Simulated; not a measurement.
**A ladder of settings on Rb2P3 with scattered vacancies (79 atoms)**

The cell holds 79 atoms: 32 Rb and 47 P. Cell: a = 18.020 Å, b = 9.641 Å, c = 14.629 Å, α = 90.0°, β = 90.0°, γ = 90.0°. It derives from Rb2P3 (Fmmm, COD entry), repeated 2×1×1. Fmmm (COD entry) Rb2P3 (cell 9.01, 9.641, 14.63, 90, 90, 90), 2 x 1 x 1 conventional cells, 1 P removed at random; not relaxed, displaced by a Gaussian of 0.02 A.

- method: Kohn-Sham DFT, PBE, PAW (set soft_2), plane waves (and 3 further levels or steps)
- program: unnamed code
- settings of one run: cutoff 420 eV, 1×2×1 k-mesh, Fermi-Dirac occupations, smearing width 0.05 eV
- cost: 6 runs, 9.7 min in all on 8 threads of Intel Xeon Platinum 8488C (Sapphire Rapids), shared host (the runs of this entry)
- notes: This run has no spin polarisation although its electron count is odd. At 79 atoms the run with support functions low takes roughly 1.3 times the time of plane waves (whose run also made extra analyses, so the like-for-like ratio is larger), in 11 SCF cycles against 19. Levels near the Fermi energy are neither full nor empty under the smearing, so no gap is quoted. The geometry was built by rule, was displaced at random and isn’t relaxed at this level: its force components are 0.24 eV/Å r.m.s. The main run has no spin polarisation, so any moments at edges, vacancies or dangling bonds can’t form in it.
- free energy per atom: -1773.5023 eV/atom
- density: 2.738 g/cm³
- pressure: 0.7646 GPa
- r.m.s. force component: 0.2396 eV/Å
- wall time of the 6 DFT runs: 9.7 min

Tightening the reference moves its forces by 0.023 % with a cutoff of 500 eV and 1.8 % with the k-mesh 2×3×2, so it isn't converged in k-sampling. Of the other numerical variants, support functions low (0.074 %) stays within 1 % of the reference. The change to own harder PAW set (600 eV) moves the forces by 0.29 meV/Å r.m.s. (0.12 %). Left aside here: hamiltonian.pseudopotentials.kind = "paw" and hamiltonian.pseudopotentials.source = "jth" (7.0 meV/Å).

[Hosts, paths, dates, database ids (printed as entryN), source tags and the programs' standing remarks are cut or masked in the printed files.]
